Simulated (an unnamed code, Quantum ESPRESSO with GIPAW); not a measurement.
# YSF: relaxing the structure ahead of an NMR calculation, part 2 of 2

Shieldings are sensitive to bond lengths. How much do they change when the atoms of YSF are relaxed?

DFT, LDA, plane-wave PAW (pslibrary 1.0.0 recipes), relaxation.

So far. Step 2 (A first single point): The largest force, 0.18 eV/Å, shows that the atoms would still move at this level, mesh and basis. At -6.4 GPa the cell is away from the equilibrium volume of this level: left free, it would shrink.

### 3. Relaxing the atoms

The atoms that the input leaves free are moved downhill until their forces fall under the threshold; the cell stays fixed.

relax.in reads:

```
&control
  calculation = 'relax'
  prefix = 'x'
  outdir = './tmp/'
  pseudo_dir = './'
  nstep = 50
  forc_conv_thr = 6.0d-04
  etot_conv_thr = 1.0d-05
/
&system
  ibrav = 0
  nat = 6
  ntyp = 3
  ecutwfc = 50
  ecutrho = 330
  nbnd = 24
/
&electrons
  conv_thr = 1.0d-08
  mixing_beta = 0.7
  electron_maxstep = 100
/
&ions
/
ATOMIC_SPECIES
  Y 88.906 Y.lda-spn-kjpaw_psl.1.0.0-gipaw.UPF
  S 32.060 S.lda-n-kjpaw_psl.1.0.0-gipaw.UPF
  F 18.998 F.lda-n-kjpaw_psl.1.0.0-gipaw.UPF
CELL_PARAMETERS angstrom
  3.77298504 0.00000000 0.00000000
  0.00000000 3.77298504 0.00000000
  0.00000000 0.00000000 6.82666712
ATOMIC_POSITIONS crystal
  Y 0.50000000 0.00000000 0.77277198
  Y 0.00000000 0.50000000 0.22722802
  S 0.50000000 0.00000000 0.35443281
  S 0.00000000 0.50000000 0.64556719
  F 0.50000000 0.50000000 0.00000000
  F 0.00000000 0.00000000 0.00000000
K_POINTS automatic
  8 8 5 0 0 0
```

Launch:

```bash
$ mpirun -np 4 pw.x -nk 4 -in relax.in > relax.out
```

The log of the run:

```text
using ibrav=0 with symmetry is DISCOURAGED, use correct ibrav instead

     bravais-lattice index     =            0
     lattice parameter (alat)  =       7.1299  a.u.
     unit-cell volume          =     655.8062 (a.u.)^3
     number of atoms/cell      =            6
     number of atomic types    =            3
     number of electrons       =        48.00
     number of Kohn-Sham states=           24
     kinetic-energy cutoff     =      50.0000  Ry
     charge density cutoff     =     330.0000  Ry
     scf convergence threshold =      1.0E-08
     mixing beta               =       0.7000
     number of iterations used =            8  plain     mixing
     energy convergence thresh.=      1.0E-05
     force convergence thresh. =      6.0E-04
     Exchange-correlation= SLA-PZ-NOGX-NOGC
                           (   1   1   0   0   0   0   0)
     nstep                     =           50

     celldm(1)=   7.129908  celldm(2)=   0.000000  celldm(3)=   0.000000
     celldm(4)=   0.000000  celldm(5)=   0.000000  celldm(6)=   0.000000

     crystal axes: (cart. coord. in units of alat)
               a(1) = (   1.000000   0.000000   0.000000 )
               a(2) = (   0.000000   1.000000   0.000000 )
               a(3) = (   0.000000   0.000000   1.809354 )

     reciprocal axes: (cart. coord. in units 2 pi/alat)
               b(1) = (  1.000000  0.000000  0.000000 )
               b(2) = (  0.000000  1.000000  0.000000 )
               b(3) = (  0.000000  0.000000  0.552683 )

     PseudoPot. # 1 for Y  read from file:
     ./Y.lda-spn-kjpaw_psl.1.0.0-gipaw.UPF

     PseudoPot. # 2 for S  read from file:
     ./S.lda-n-kjpaw_psl.1.0.0-gipaw.UPF

     PseudoPot. # 3 for F  read from file:
     ./F.lda-n-kjpaw_psl.1.0.0-gipaw.UPF

     atomic species   valence    mass     pseudopotential
     Y                11.00    88.90600     Y ( 1.00)
     S                 6.00    32.06000     S ( 1.00)
     F                 7.00    18.99800     F ( 1.00)

     16 Sym. Ops., with inversion, found ( 8 have fractional translation)

   Cartesian axes

     site n.     atom                  positions (alat units)
         1        Y      tau(   1) = (   0.5000000   0.0000000   1.3982184  )
         2        Y      tau(   2) = (   0.0000000   0.5000000   0.4111360  )
         3        S      tau(   3) = (   0.5000000   0.0000000   0.6412946  )
         4        S      tau(   4) = (   0.0000000   0.5000000   1.1680598  )
         5        F      tau(   5) = (   0.5000000   0.5000000   0.0000000  )
         6        F      tau(   6) = (   0.0000000   0.0000000   0.0000000  )

     number of k points=    45
                       cart. coord. in units 2pi/alat
        k(    1) = (   0.0000000   0.0000000   0.0000000), wk =   0.0062500
        k(    2) = (   0.0000000   0.0000000   0.1105367), wk =   0.0125000
        k(    3) = (   0.0000000   0.0000000   0.2210733), wk =   0.0125000
        k(    4) = (   0.0000000   0.1250000   0.0000000), wk =   0.0250000
        k(    5) = (   0.0000000   0.1250000   0.1105367), wk =   0.0500000
        k(    6) = (   0.0000000   0.1250000   0.2210733), wk =   0.0500000
        k(    7) = (   0.0000000   0.2500000   0.0000000), wk =   0.0250000
        k(    8) = (   0.0000000   0.2500000   0.1105367), wk =   0.0500000
        k(    9) = (   0.0000000   0.2500000   0.2210733), wk =   0.0500000
        k(   10) = (   0.0000000   0.3750000   0.0000000), wk =   0.0250000
[...]
k(   41) = (   0.3750000  -0.5000000   0.1105367), wk =   0.0500000
        k(   42) = (   0.3750000  -0.5000000   0.2210733), wk =   0.0500000
        k(   43) = (  -0.5000000  -0.5000000   0.0000000), wk =   0.0062500
        k(   44) = (  -0.5000000  -0.5000000   0.1105367), wk =   0.0125000
        k(   45) = (  -0.5000000  -0.5000000   0.2210733), wk =   0.0125000

     Dense  grid:    66467 G-vectors     FFT dimensions: (  48,  48,  75)

     Smooth grid:    31255 G-vectors     FFT dimensions: (  36,  36,  60)

     Check: negative core charge=   -0.000002

     Initial potential from superposition of free atoms

     starting charge      47.9931, renormalised to      48.0000
     Starting wfcs are   42 randomized atomic wfcs

     Self-consistent Calculation

     iteration #  1     ecut=    50.00 Ry     beta= 0.70
     Davidson diagonalization with overlap
     ethr =  1.00E-02,  avg # of iterations =  1.0

     total energy              =    -794.76498739 Ry
     estimated scf accuracy    <       0.48483602 Ry

     iteration #  2     ecut=    50.00 Ry     beta= 0.70
     Davidson diagonalization with overlap
     ethr =  1.01E-03,  avg # of iterations =  4.8

     total energy              =    -794.90530287 Ry
     estimated scf accuracy    <       0.49662510 Ry

     iteration #  3     ecut=    50.00 Ry     beta= 0.70
     Davidson diagonalization with overlap
     ethr =  1.01E-03,  avg # of iterations =  2.4

     total energy              =    -794.99369465 Ry
     estimated scf accuracy    <       0.01057338 Ry

     iteration #  4     ecut=    50.00 Ry     beta= 0.70
     Davidson diagonalization with overlap
     ethr =  2.20E-05,  avg # of iterations =  5.5

     total energy              =    -795.00310008 Ry
     estimated scf accuracy    <       0.00934766 Ry

[...]
Diagonalizing with lowered threshold

[...]
End of self-consistent calculation
     [one-electron energies left out]

!    total energy              =    -795.00384672 Ry
     total all-electron energy =    -15516.775040 Ry
[...]
The total energy is the sum of the following terms:
     one-electron contribution =     -74.89376069 Ry
     hartree contribution      =      65.90512480 Ry
     xc contribution           =     -64.87575352 Ry
     ewald contribution        =    -226.52202478 Ry
     one-center paw contrib.   =    -494.61743252 Ry

     convergence has been achieved in   7 iterations

     Forces acting on atoms (cartesian axes, Ry/au):

[...]
Total force =     0.004234     Total SCF correction =     0.000102
     Energy error            =      6.5E-05 Ry
     Gradient error          =      2.7E-03 Ry/Bohr

     number of scf cycles    =   3
     number of bfgs steps    =   2

     energy             old  =    -795.0037813796 Ry
     energy             new  =    -795.0038467151 Ry

     CASE: energy            _new < energy            _old

     new trust radius        =       0.0096344641 bohr
     new conv_thr            =       0.0000000004 Ry

ATOMIC_POSITIONS (crystal)
[...]
XML data file
     NEW-OLD atomic charge density approx. for the potential

     Check: negative core charge=   -0.000002

     Self-consistent Calculation

[...]
Threshold (ethr) on eigenvalues was too large:
     Diagonalizing with lowered threshold

[...]
total energy              =    -795.00387702 Ry
[...]
total energy              =    -795.00387702 Ry
[...]
iteration #  9     ecut=    50.00 Ry     beta= 0.70
[...]
End of self-consistent calculation
     [one-electron energies left out]

!    total energy              =    -795.00387702 Ry
     total all-electron energy =    -15516.775070 Ry
     estimated scf accuracy    <          4.5E-11 Ry

     The total energy is the sum of the following terms:
     one-electron contribution =     -75.25868058 Ry
     hartree contribution      =      66.07602707 Ry
     xc contribution           =     -64.87622555 Ry
     ewald contribution        =    -226.32792406 Ry
     one-center paw contrib.   =    -494.61707391 Ry

     convergence has been achieved in   9 iterations

     Forces acting on atoms (cartesian axes, Ry/au):

[...]
Total force =     0.000547     Total SCF correction =     0.000030
     Energy error            =      3.0E-05 Ry
     Gradient error          =      3.2E-04 Ry/Bohr

     number of scf cycles    =   4
     number of bfgs steps    =   3

     energy             old  =    -795.0038467151 Ry
     energy             new  =    -795.0038770235 Ry

     CASE: energy            _new < energy            _old

     new trust radius        =       0.0003185240 bohr
     new conv_thr            =            1.0E-10 Ry

ATOMIC_POSITIONS (crystal)
[...]
XML data file
     NEW-OLD atomic charge density approx. for the potential

     Check: negative core charge=   -0.000002

     Self-consistent Calculation

     iteration #  1     ecut=    50.00 Ry     beta= 0.70
     Davidson diagonalization with overlap
     ethr =  1.00E-06,  avg # of iterations =  2.0

     Threshold (ethr) on eigenvalues was too large:
     Diagonalizing with lowered threshold

     Davidson diagonalization with overlap
     ethr =  1.19E-10,  avg # of iterations =  5.4

     total energy              =    -795.00387729 Ry
     estimated scf accuracy    <       0.00000001 Ry

     iteration #  2     ecut=    50.00 Ry     beta= 0.70
     Davidson diagonalization with overlap
     ethr =  2.33E-11,  avg # of iterations =  3.4

     total energy              =    -795.00387729 Ry
     estimated scf accuracy    <          1.9E-09 Ry

     iteration #  3     ecut=    50.00 Ry     beta= 0.70
     Davidson diagonalization with overlap
     ethr =  3.86E-12,  avg # of iterations =  2.4

     total energy              =    -795.00387729 Ry
     estimated scf accuracy    <          1.7E-10 Ry

     iteration #  4     ecut=    50.00 Ry     beta= 0.70
     Davidson diagonalization with overlap
     ethr =  3.61E-13,  avg # of iterations =  3.1

     End of self-consistent calculation
     [one-electron energies left out]

!    total energy              =    -795.00387729 Ry
     total all-electron energy =    -15516.775071 Ry
     estimated scf accuracy    <          2.8E-11 Ry

     The total energy is the sum of the following terms:
     one-electron contribution =     -75.23898220 Ry
     hartree contribution      =      66.06655947 Ry
     xc contribution           =     -64.87618819 Ry
     ewald contribution        =    -226.33818936 Ry
     one-center paw contrib.   =    -494.61707701 Ry

     convergence has been achieved in   4 iterations

     Forces acting on atoms (cartesian axes, Ry/au):

[...]
atom    2 type  1   force =     0.00000000    0.00000000    0.00013034
     atom    3 type  2   force =     0.00000000    0.00000000    0.00028009
     atom    4 type  2   force =     0.00000000    0.00000000   -0.00028009
     atom    5 type  3   force =     0.00000000    0.00000000    0.00000000
     atom    6 type  3   force =     0.00000000    0.00000000    0.00000000

     Total force =     0.000437     Total SCF correction =     0.000007
     Energy error            =      2.6E-07 Ry
     Gradient error          =      2.8E-04 Ry/Bohr

     bfgs converged in   5 scf cycles and   4 bfgs steps
     (criteria: energy <  1.0E-05 Ry, force <  6.0E-04 Ry/Bohr)

     End of BFGS Geometry Optimization

     Final energy             =    -795.0038772883 Ry

     File ./tmp/x.bfgs deleted, as requested
Begin final coordinates

ATOMIC_POSITIONS (crystal)
[...]
Y                0.0000000000        0.5000000000        0.2254061319
S                0.5000000000        0.0000000000        0.3552840680
S                0.0000000000        0.5000000000        0.6447159320
F                0.5000000000        0.5000000000        0.0000000000
F                0.0000000000        0.0000000000       -0.0000000000
End final coordinates

     XML data file, charge density, pseudopotentials, collected wavefunctions

   JOB DONE.
```

Step by step:

| step | energy less that of the first step (eV) | largest force (eV/Å) |
| --- | --- | --- |
| 1 | 0.0000 | 0.1737 |
| 2 | -0.0013 | 0.1238 |
| 3 | -0.0022 | 0.0686 |
| 4 | -0.0026 | 0.0082 |
| 5 | -0.0026 | 0.0072 |

The atoms that moved most (Å):

| atom | dx | dy | dz | length |
| --- | --- | --- | --- | --- |
| Y2 | 0.000 | 0.000 | -0.012 | 0.012 |
| Y1 | 0.000 | 0.000 | 0.012 | 0.012 |
| S3 | 0.000 | 0.000 | 0.006 | 0.006 |
| S4 | 0.000 | 0.000 | -0.006 | 0.006 |

Final coordinates:

```
CELL_PARAMETERS angstrom
3.77299 0.00000 0.00000
0.00000 3.77299 0.00000
0.00000 0.00000 6.82667
ATOMIC_POSITIONS crystal
Y 0.50000 0.00000 0.77459
Y 0.00000 0.50000 0.22541
S 0.50000 0.00000 0.35528
S 0.00000 0.50000 0.64472
F 0.50000 0.50000 0.00000
F 0.00000 0.00000 0.00000
```

The relaxation ends 0.4 meV an atom lower, with a largest force of 0.0072 eV/Å.

### 4. Shieldings on the relaxed structure

The current that a uniform magnetic field induces gives the shielding at each nucleus.

pw.x and gipaw.x (a patched development version of Quantum ESPRESSO), LDA, 55 Ry, mesh 9×9×5.

nmr.in reads:

```
&inputgipaw
  job = 'nmr'
  prefix = 'x'
  tmp_dir = './tmp/'
  restart_mode = 'from_scratch'
  verbosity = 'low'
  q_gipaw = 0.01
  spline_ps = .true.
  conv_threshold = 1.0d-14
  use_nmr_macroscopic_shape = .false.
  pawproj(1) = .true.
  pawproj(2) = .true.
  pawproj(3) = .true.
/
```

Launch:

```bash
$ mpirun -np 4 gipaw.x -in nmr.in > nmr.out
```

The log of the run:

```text
[banner, memory and clock lines left out]
[a note of our patched build left out]

     Parallelizing q-star over 1 images

     IMPORTANT: XC functional enforced from input :
     Exchange-correlation= PZ
                           (   1   1   0   0   0   0   0)
     Any further DFT definition will be discarded
     Please, verify this is what you really want

     Check: negative core charge=   -0.000002
[...]
projs nearly linearly dependent: l=0  n1,n2= 1, 2  s=  0.99279408
[...]
alpha_pv=     83.7379 eV

     spline_ps is .false., expect some extrapolation errors

     q-space interpolation up to    66.00 Rydberg

     GIPAW job: nmr
     NMR macroscopic correction: no
[...]
Computing the magnetic susceptibility     isolve=0    ethr=  0.1000E-13
     Starting from scratch
     k-point #    1 of    45      pool #  1
[...]
End of magnetic susceptibility calculation

     f-sum rule (1st term):
           -49.6985          0.0000          0.0000
[...]
Atom  5  F   pos: (  0.500000  0.500000  0.000000)  para_lq sigma:        -316.92
[...]
Atom  6  F   pos: (  0.000000  0.000000  0.000000)  para_lq sigma:        -316.92
[...]
Total NMR chemical shifts in ppm: ---------------------------------------
     (adopting the Simpson convention for anisotropy and asymmetry)-----------

     Atom  1  Y   pos: (  0.500000  0.000000  1.401515)  Total sigma:        2259.81
[...]
Y       1    anisotropy:   -273.24    eta:    0.0000
[...]
Atom  2  Y   pos: (  0.000000  0.500000  0.407840)  Total sigma:        2259.81
[...]
Atom  3  S   pos: (  0.500000  0.000000  0.642835)  Total sigma:         258.31
[...]
S       3    anisotropy:   -298.41    eta:    0.0000
[...]
Atom  4  S   pos: (  0.000000  0.500000  1.166520)  Total sigma:         258.31
[...]
Atom  5  F   pos: (  0.500000  0.500000  0.000000)  Total sigma:         206.91
[...]
F       5    anisotropy:     61.34    eta:    0.0000
[...]
Atom  6  F   pos: (  0.000000  0.000000  0.000000)  Total sigma:         206.91
[...]
```

Before and after:

| site | atom no. | mean bond before (Å) | after (Å) | σ_iso before (ppm) | after (ppm) |
| --- | --- | --- | --- | --- | --- |
| Y | 1 | 2.650 | 2.650 | 2262.5 | 2259.8 |
| S | 3 | 2.816 | 2.822 | 258.8 | 258.3 |
| F | 5 | 2.442 | 2.434 | 205.9 | 206.9 |

### 5. Results

```json
{
 "σ_iso of Y": "2259.8 ppm",
 "σ_iso of S": "258.3 ppm",
 "σ_iso of F": "206.9 ppm"
}
```

The largest change of shielding is -2.7 ppm, on Y. The largest move of an atom is 0.012 Å in the cell's frame. The scalar-relativistic files are used with non-relativistic response operators, which weighs most on the heavy atoms' own shieldings. This build of gipaw.x prints that it is not audited and that its numbers are no references by themselves. The session's other runs are not shown; 0 of its 15 runs failed.

[Banner, clock, file and message-heading lines were taken out of the pw.x and gipaw.x logs.]

[Logs are printed without paths, hosts, clocks, repeated set-up lines and the standing remarks that a program may print on its own settings, such as how far it seeks lower states.]

[Hosts, paths, dates, database ids (printed as entryN), source tags and the programs' standing remarks are cut or masked in the printed files.]

[This study's Quantum ESPRESSO runs used a patched development version (8.0dev).]
